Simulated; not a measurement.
# GaN (P6_3mc): a sound gap and some common mistakes

Aim: a reference run on GaN (P6_3mc), then inputs with one mistake each.

Method: DFT, PBE, plane waves, PAW.

The database entry behind the starting cell has ideal inner coordinates that were not refined, so it need not match the best structure at ambient conditions.

## Step 1: The structure

It takes space group P6_3mc (No. 186, hexagonal). Conventional cell: a = 3.190 Å, b = 3.190 Å, c = 5.189 Å, α = 90.00°, β = 90.00°, γ = 120.00°. Ga has 4 N at 1.95 Å nearest. N has 4 Ga at 1.95 Å nearest. Farther neighbours and most contacts between anions are not listed.

The cell and positions come from the Crystallography Open Database and are kept as given unless a step says otherwise. The default PAW set here is soft_1. Its files were made with PBE.

## Step 2: The sound run: PBE bands

Levels along a band path, at the cheap level, show where the edges lie and whether the meshes to come will hold them.

input.yaml reads:

```yaml
crystal:
  lattice:
    - [3.19, 0.0, 0.0]
    - [-1.595, 2.7626210381, 0.0]
    - [0.0, 0.0, 5.189]
  atoms:
    - { symbol: Ga, position: [0.6666666667, 0.3333333333, 0.0] }
    - { symbol: Ga, position: [0.3333333333, 0.6666666667, 0.5] }
    - { symbol: "N", position: [0.6666666667, 0.3333333333, 0.375] }
    - { symbol: "N", position: [0.3333333333, 0.6666666667, 0.875] }
kpoints:
  mp_grid: { grid: [12, 12, 4] }
  band_path:
    path:
      - [[0.0, 0.0, 0.0], [0.5, 0.0, 0.0], [0.33333333, 0.33333333, 0.0], [0.0, 0.0, 0.0], [0.0, 0.0, 0.5], [0.5, 0.0, 0.5], [0.33333333, 0.33333333, 0.5], [0.0, 0.0, 0.5]]
      - [[0.5, 0.0, 0.5], [0.5, 0.0, 0.0]]
      - [[0.33333333, 0.33333333, 0.5], [0.33333333, 0.33333333, 0.0]]
    npoints: 10
hamiltonian:
  xc: pbe
  pseudopotentials: { kind: paw, paw: { folder: "./paw" } }
scf:
  occupations: { method: fermi_dirac, width: 0.02 }
  n_extra_bands: 5
output:
  eigenvalues: true
  write_density: true
  write_potential: true
  elf: true
  volumetric_format: npy
```

Run with:

```sh
$ dft run input.yaml --threads 3 --pin off --max-ram 92160MiB --backend cuda --events-out ev --progress --plain --runs-dir out --devices 1 --max-vram 13GiB
```

Numbers of over 12 decimals in the logs are rounded to 6 here.

The program printed:

```text
scf.n_extra_bands = 5 over 18 filled bands (N_el = 36.0): the run solves 23 bands
GPUs: using 1 of 1 available (devices: 1).
Engine: dft, x86_64-unknown-linux-gnu
Pseudopotentials: kind: paw
Pseudopotential: Ga, paw, valence charge 13, recommended cutoff 420 eV (normal), <dir>
Pseudopotential: N, paw, valence charge 5, recommended cutoff 420 eV (normal), <dir>
Functional definition: PBE
  parameter kappa = 0.804
  parameter beta = 0.066725
  exchange = pbe_x(kappa = kappa, mu = beta*pi^2/3)
  correlation = pbe_c(beta = beta)
device memory: the entry about to start is reckoned to put 1.6 GiB on a device that reports 75.9 GiB free (of which the cap on the GPU budget leaves the run 13.0 GiB)
GPU FFT provider: cuFFT
GPU libraries: cuBLAS 13.8.2, cuFFT 12.4.0, cuSOLVER 12.3.4
Crystal: 4 atoms, lattice volume = 45.729 Å³
Basis set: ecut = 420 eV, 917 PW (Γ)
Bands: 23, of which v1, the nominal top of the filled ones, is band 18 counted from 1 (17 counted from 0)
Symmetry: 12 space group operations
Space group: P63mc (ITA 186), of the structure as read, at distance tolerance 3.6e-5 Å
k-points: 57 of 576 (time reversal used)
Non-local potential: Ga, projectors of the file, l = 0: 2, l = 1: 2, l = 2: 3, l = 3: 1
Non-local potential: N, projectors of the file, l = 0: 2, l = 1: 2, l = 2: 1
PAW form: soft (Blöchl's): semilocal exchange-correlation on the pseudo side does not see the compensation charge
PAW one-centre angular grid: Ga, 590 points (default); XC on 64 Gauss nodes
PAW one-centre angular grid: N, 110 points (default); XC on 64 Gauss nodes
Initial density: superposition of atomic densities (chi_scale 0.1, normalization cell, long waves kept (reshape's long-wave potential 0.00 eV rms))
Initial wavefunctions: pseudopotential atomic-orbital guess
GPU buffer pool allocated for 20736 grid points (all kernels)
GPU transforms: local potential and band sums: pruned to the plane-wave sphere, on 24×24×36
Functional: x = pbe(κ = 0.804, μ = 0.219515), c = pbe(β = 0.066725)
SCF iter   1: F=—  HF=-8337.205093 eV  |F-HF|=—  |Δ(HF+E_count)|=         —  Δρ=1.13e-1  dr2=5.08e0  ethr=3.10e-3  ⟨swp⟩=4.5  Hψ=5353  notcnv=0
preconditioner: auto → Resta (q_TF=auto, 2.622 Å⁻¹)  ε∞=4.5  [insulator: Δε(μ)=2.712 eV  Ē_g=17.498 eV  σ=0.020 eV  W_gap=1.00  n_scr=22 (ndim 8)  ℏωp=32.9 eV  f_vac=0.000  D(μ)=0.00/eV (n_scr^D=0)  ε∞_Penn≈4.5]
SCF iter   2: F=—  HF=-8335.919950 eV  |F-HF|=—  |Δ(HF+E_count)|=    1.29e0  Δρ=4.67e-2  dr2=5.25e-1  ethr=3.10e-3  ⟨swp⟩=2.1  Hψ=3019  notcnv=0  defer=57
SCF iter   3: F=—  HF=-8335.838156 eV  |F-HF|=—  |Δ(HF+E_count)|=   8.18e-2  Δρ=1.84e-2  dr2=1.11e-1  ethr=1.46e-3  ⟨swp⟩=2.0  Hψ=1742  notcnv=0  defer=57
SCF iter   4: F=—  HF=-8335.825288 eV  |F-HF|=—  |Δ(HF+E_count)|=   1.29e-2  Δρ=3.23e-3  dr2=5.81e-3  ethr=3.07e-4  ⟨swp⟩=3.0  Hψ=2503  notcnv=0  defer=57
SCF iter   5: F=—  HF=-8335.823698 eV  |F-HF|=—  |Δ(HF+E_count)|=   1.59e-3  Δρ=2.73e-3  dr2=2.05e-3  ethr=1.61e-5  ⟨swp⟩=2.0  Hψ=2499  notcnv=0  defer=57
SCF iter   6: F=—  HF=-8335.825226 eV  |F-HF|=—  |Δ(HF+E_count)|=   1.53e-3  Δρ=6.55e-4  dr2=1.58e-4  ethr=5.70e-6  ⟨swp⟩=2.9  Hψ=2507  notcnv=0  defer=57
SCF iter   7: F=—  HF=-8335.825226 eV  |F-HF|=—  |Δ(HF+E_count)|=   4.67e-8  Δρ=1.01e-4  dr2=5.69e-6  ethr=4.39e-7  ⟨swp⟩=2.0  Hψ=2271  notcnv=0  defer=57
SCF iter   8: F=—  HF=-8335.825375 eV  |F-HF|=—  |Δ(HF+E_count)|=   1.49e-4  Δρ=1.57e-5  dr2=8.92e-8  ethr=2.78e-10  ⟨swp⟩=6.1  Hψ=5903  notcnv=0
SCF iter   9: F=-8335.825376 eV  HF=-8335.825376 eV  |F-HF|=2.70e-9  |Δ(HF+E_count)|=   1.34e-7  Δρ=2.32e-6  dr2=2.62e-9  ethr=2.48e-10  ⟨swp⟩=1.9  Hψ=4391  notcnv=0
SCF 1 converged in 9 iterations: F = -8335.825376 eV  dr2 = 2.62e-9
[...]
device memory: the entry about to start is reckoned to put 1.8 GiB on a device that reports 75.1 GiB free (of which the cap on the GPU budget leaves the run 13.0 GiB)
NSCF: frozen V_eff on 93 k-points, pencils in batches of 32, up to order 104
SCF converged after 9 iterations
Free energy (F): -8335.825376 eV
Harris-Foulkes:  -8335.825376 eV  (|F-HF|=2.70e-9)
Internal energy: -8335.825376 eV  (E = F + TS)
E sigma→0 (E₀):  -8335.825376 eV
Fermi energy:    10.631931 eV
--- Per-component energies (eV) ---
  E_band       = -10.905783
  E_kinetic    = 481.900885
  E_local      = -2834.593477  (includes V_loc(G=0)·N_el)
  E_nonlocal   = -109.350450
  E_hartree    = 1792.767056
  E_xc         = -244.720264
  E_vxc        = -261.998631  (∫ρ·V_xc dr)
  E_paw        = -4249.322089  (= ΣΔE_a)
  E_vpaw       = -872.400560  (= ΣTr[D̂ρ^β])
  E_aug_tail   = 0.001510  (compensation charges beyond the density's cutoff)
  E_ewald      = -3172.508547
  E_smearing   = -0.000000  (= −TS)
  E_closure    = 0.000000  (closes the sum)
  Σ components = -8335.825376   (vs F -8335.825376, Δ=0.00e0)
--- Band table (eV; the first three rows and the last of 57) ---
  k-point 0: bands = [... 14 lower, 8.6338, 9.6139, 9.6777, 9.6777, 11.5692, 13.9216, 18.8619, 19.5625, ... 1 higher]
  k-point 1: bands = [... 14 lower, 8.7802, 8.7802, 9.5181, 9.5181, 12.7663, 14.0254, 18.4748, 19.2399, ... 1 higher]
  k-point 2: bands = [... 14 lower, 9.1425, 9.1425, 9.1425, 9.1425, 13.9043, 13.9043, 18.1593, 18.1593, ... 1 higher]
  k-point 56: bands = [... 14 lower, 5.5074, 5.5074, 8.1860, 8.1860, 16.0941, 16.0941, 16.9758, 16.9758, ... 1 higher]
```

Elapsed: 19 s, on 1 × NVIDIA H100 80GB HBM3 (shared by 6 runs) with 3 threads of AMD EPYC 7R13 (Zen 3), shared host; peak memory 0.92 GiB; 3.5 s of CPU time.

The column dr2 measures how far the density is from self-consistency, as an energy; F and HF (Harris–Foulkes) agree once it is small.

Numbers from this step:

| Quantity | Value |
| --- | --- |
| filled bands | 18 |
| gap | 1.891 eV |
| valence top at | Γ |
| conduction bottom at | Γ |
| least direct gap | 1.891 eV |

The gap is direct, at Γ.

## Step 3: Faulty input 1

input.yaml, the sections that differ from step 2:

```yaml
kpoints:
  mp_grid: { grid: [12, 12, 4] }
  band_path:
    path:
      - [0.0, 0.0, 0.0]
      - [0.5, 0.0, 0.0]
      - [0.33333333, 0.33333333, 0.0]
      - [0.0, 0.0, 0.5]
      - [0.5, 0.0, 0.5]
      - [0.33333333, 0.33333333, 0.5]
    npoints: 1
scf:
  occupations: { method: fermi_dirac, width: 1.0 }
  n_extra_bands: 16
# crystal, hamiltonian, output: as in step 2
```

The program printed:

```text
[...]
GPUs: using 1 of 1 available (devices: 1).
[...]
GPU FFT provider: cuFFT
GPU libraries: cuBLAS 13.8.2, cuFFT 12.4.0, cuSOLVER 12.3.4
Crystal: 4 atoms, lattice volume = 45.729 Å³
Basis set: ecut = 420 eV, 917 PW (Γ)
Bands: 34, of which v1, the nominal top of the filled ones, is band 18 counted from 1 (17 counted from 0)
[... 1 set-up line left out ...]
[...]
k-points: 57 of 576 (time reversal used)
[...]
GPU buffer pool allocated for 20736 grid points (all kernels)
[...]
SCF iter   1: F=—  HF=-8337.509306 eV  |F-HF|=—  |Δ(HF+E_count)|=         —  Δρ=1.09e-1  dr2=4.70e0  ethr=3.10e-3  ⟨swp⟩=6.9  Hψ=8569  notcnv=0
[...]
SCF iter   9: F=-8336.240777 eV  HF=-8336.240777 eV  |F-HF|=2.74e-8  |Δ(HF+E_count)|=   4.76e-7  Δρ=1.11e-5  dr2=6.04e-8  ethr=2.78e-10  ⟨swp⟩=3.9  Hψ=6550  notcnv=0
SCF 1 converged in 9 iterations: F = -8336.240777 eV  dr2 = 6.04e-8
[...]
NSCF: frozen V_eff on 6 k-points
SCF converged after 9 iterations
Free energy (F): -8336.240777 eV
[...]
Internal energy: -8334.576917 eV  (E = F + TS)
E sigma→0 (E₀):  -8335.408847 eV
Entropy (-TS):   -1.663860 eV (-415.965 meV/atom)
Fermi energy:    11.642639 eV
[...]
--- Band table (eV; the first three rows and the last of 57) ---
  k-point 0: bands = [... 14 lower, 8.5535, 9.5271, 9.5892, 9.5892, 11.5054, 13.8822, 18.7743, 19.5488, ... 12 higher]
  k-point 1: bands = [... 14 lower, 8.6989, 8.6989, 9.4310, 9.4310, 12.6950, 13.9818, 18.3962, 19.2125, ... 12 higher]
  k-point 2: bands = [... 14 lower, 9.0585, 9.0585, 9.0585, 9.0585, 13.8435, 13.8435, 18.1083, 18.1083, ... 12 higher]
  k-point 56: bands = [... 14 lower, 5.4507, 5.4507, 8.1087, 8.1087, 16.0643, 16.0643, 16.9104, 16.9104, ... 12 higher]
```

The job ended after 11 s (1 × NVIDIA H100 80GB HBM3 (shared by 6 runs) with 3 threads; peak memory 0.92 GiB).

It printed:

| Item | Value |
| --- | --- |
| Fermi energy | 11.64 eV |
| gap | 1.916 eV |
| least direct gap | 1.916 eV |

What is the fault?

The run ended normally, though the input holds a fault or crude settings.

The fault: smearing of electronvolts. Such a width moves electrons across the gap and changes the density. The gap by band count reads 1.92 eV against 1.89 eV.

## Step 4: Faulty input 2

input.yaml, the sections that differ from step 3:

```yaml
kpoints:
  mp_grid: { grid: [3, 3, 3] }
scf:
  occupations: { method: fermi_dirac, width: 0.02 }
  n_extra_bands: 5
output:
  eigenvalues: true
# crystal, hamiltonian: as in step 3
```

The program printed:

```text
[...]
GPUs: using 1 of 1 available (devices: 1).
[...]
GPU FFT provider: cuFFT
GPU libraries: cuBLAS 13.8.2, cuFFT 12.4.0, cuSOLVER 12.3.4
Crystal: 4 atoms, lattice volume = 45.729 Å³
Basis set: ecut = 420 eV, 917 PW (Γ)
Bands: 23, of which v1, the nominal top of the filled ones, is band 18 counted from 1 (17 counted from 0)
[... 1 set-up line left out ...]
[...]
k-points: 6 of 27 (time reversal used)
[...]
GPU buffer pool allocated for 20736 grid points (all kernels)
[...]
SCF iter   1: F=—  HF=-8337.022784 eV  |F-HF|=—  |Δ(HF+E_count)|=         —  Δρ=1.16e-1  dr2=5.43e0  ethr=3.10e-3  ⟨swp⟩=4.5  Hψ=559  notcnv=0
[...]
SCF iter   9: F=-8335.525374 eV  HF=-8335.525374 eV  |F-HF|=3.17e-9  |Δ(HF+E_count)|=   1.46e-7  Δρ=2.50e-6  dr2=2.95e-9  ethr=2.62e-10  ⟨swp⟩=1.3  Hψ=420  notcnv=0
SCF 1 converged in 9 iterations: F = -8335.525374 eV  dr2 = 2.95e-9
[...]
SCF converged after 9 iterations
Free energy (F): -8335.525374 eV
[...]
Internal energy: -8335.525374 eV  (E = F + TS)
E sigma→0 (E₀):  -8335.525374 eV
Fermi energy:    10.702627 eV
[...]
--- Band table (eV; the first three rows and the last of 6) ---
  k-point 0: bands = [... 14 lower, 8.7149, 9.6948, 9.7680, 9.7680, 11.6231, 13.9485, 18.9336, 19.5696, ... 1 higher]
  k-point 1: bands = [... 14 lower, 8.9680, 8.9680, 9.4943, 9.4943, 13.3066, 14.0958, 18.3335, 18.7511, ... 1 higher]
  k-point 2: bands = [... 14 lower, 5.8452, 7.3692, 8.4566, 9.0265, 14.5820, 15.4274, 16.4201, 18.1544, ... 1 higher]
  k-point 5: bands = [... 14 lower, 4.9828, 6.2315, 7.9013, 7.9013, 16.0634, 16.5185, 16.5185, 17.7156, ... 1 higher]
```

Run time: 10 s. Hardware: 1 × NVIDIA H100 80GB HBM3 (shared by 6 runs) with 3 threads; peak memory 0.89 GiB; 3.6 s of CPU time.

It printed:

* Fermi energy: 10.70 eV
* gap: 1.855 eV
* least direct gap: 1.855 eV

What is wrong here?

The run ended normally, though the input holds a fault or crude settings.

The fault: gap read off a coarse mesh, no band path. The gap is then the least over a few points, which may miss the edges; the density is rough too. The gap by band count reads 1.86 eV against 1.89 eV.

## Step 5: Faulty input 3

input.yaml, as its differences from that of step 4:

```diff
@@ -11,3 +11,3 @@
 kpoints:
-  mp_grid: { grid: [3, 3, 3] }
+  mp_grid: { grid: [1, 1, 1] }
 hamiltonian:
```

The program printed:

```text
[...]
GPUs: using 1 of 1 available (devices: 1).
[...]
GPU FFT provider: cuFFT
GPU libraries: cuBLAS 13.8.2, cuFFT 12.4.0, cuSOLVER 12.3.4
Crystal: 4 atoms, lattice volume = 45.729 Å³
Basis set: ecut = 420 eV, 917 PW (Γ)
Bands: 23, of which v1, the nominal top of the filled ones, is band 18 counted from 1 (17 counted from 0)
[... 1 set-up line left out ...]
[...]
k-points: 1
[...]
GPU buffer pool allocated for 20736 grid points (all kernels)
[...]
SCF iter   1: F=—  HF=-8324.693703 eV  |F-HF|=—  |Δ(HF+E_count)|=         —  Δρ=2.03e-1  dr2=1.79e1  ethr=3.10e-3  ⟨swp⟩=4.0  Hψ=92  notcnv=0
[...]
SCF iter  10: F=-8318.980820 eV  HF=-8318.980820 eV  |F-HF|=7.36e-9  |Δ(HF+E_count)|=   1.97e-7  Δρ=4.81e-6  dr2=7.71e-9  ethr=2.78e-10  ⟨swp⟩=8.0  Hψ=86  notcnv=0
SCF 1 converged in 10 iterations: F = -8318.980820 eV  dr2 = 7.71e-9
[...]
SCF converged after 10 iterations
Free energy (F): -8318.980820 eV
[...]
Internal energy: -8318.980820 eV  (E = F + TS)
E sigma→0 (E₀):  -8318.980820 eV
Fermi energy:    12.092133 eV
[...]
--- Band table (eV) ---
  k-point 0: bands = [... 14 lower, 10.2561, 11.3083, 11.5303, 11.5303, 12.6401, 14.5412, 19.6961, 19.6961, ... 1 higher]
```

Wall time 9.9 s (1 × NVIDIA H100 80GB HBM3 (shared by 6 runs) with 3 threads); peak memory 0.82 GiB.

It printed:

- Fermi energy: 12.09 eV
- gap: 1.110 eV
- least direct gap: 1.110 eV

Question: What is the fault?

The run ended normally, though the input holds a fault or crude settings.

The fault: gap read at the zone centre alone. One k point gives a poor density, and only the levels at Γ. The gap by band count reads 1.11 eV against 1.89 eV.

## Step 6: Outcome

- sound run: gap 1.89 eV
- smearing of electronvolts: converged, gap 1.92 eV
- gap read off a coarse mesh, no band path: converged, gap 1.86 eV
- gap read at the zone centre alone: converged, gap 1.11 eV

**Reading.** 3 of the 3 faulty inputs ran to the end and printed a gap: a normal exit is no proof of a sound input, and warnings, forces and pressure in the log are worth a look. One did no harm to the gap here: smearing of electronvolts.

[Paths, hosts, dates, memory and timing lines, banners, echoed tables and standing remarks are left out of the program output.]

[Logs are printed without paths, hosts, clocks, repeated set-up lines and the standing remarks that a program may print on its own settings, such as how far it seeks lower states.]

[Runs of the session that timed out or met a known fault of the program may be left out.]

[Cells called generated may have been cut or substituted from an entry of the Crystallography Open Database or the Materials Project.]

[Hosts, paths, dates, database ids (printed as entryN), source tags and the programs' standing remarks are cut or masked in the printed files.]
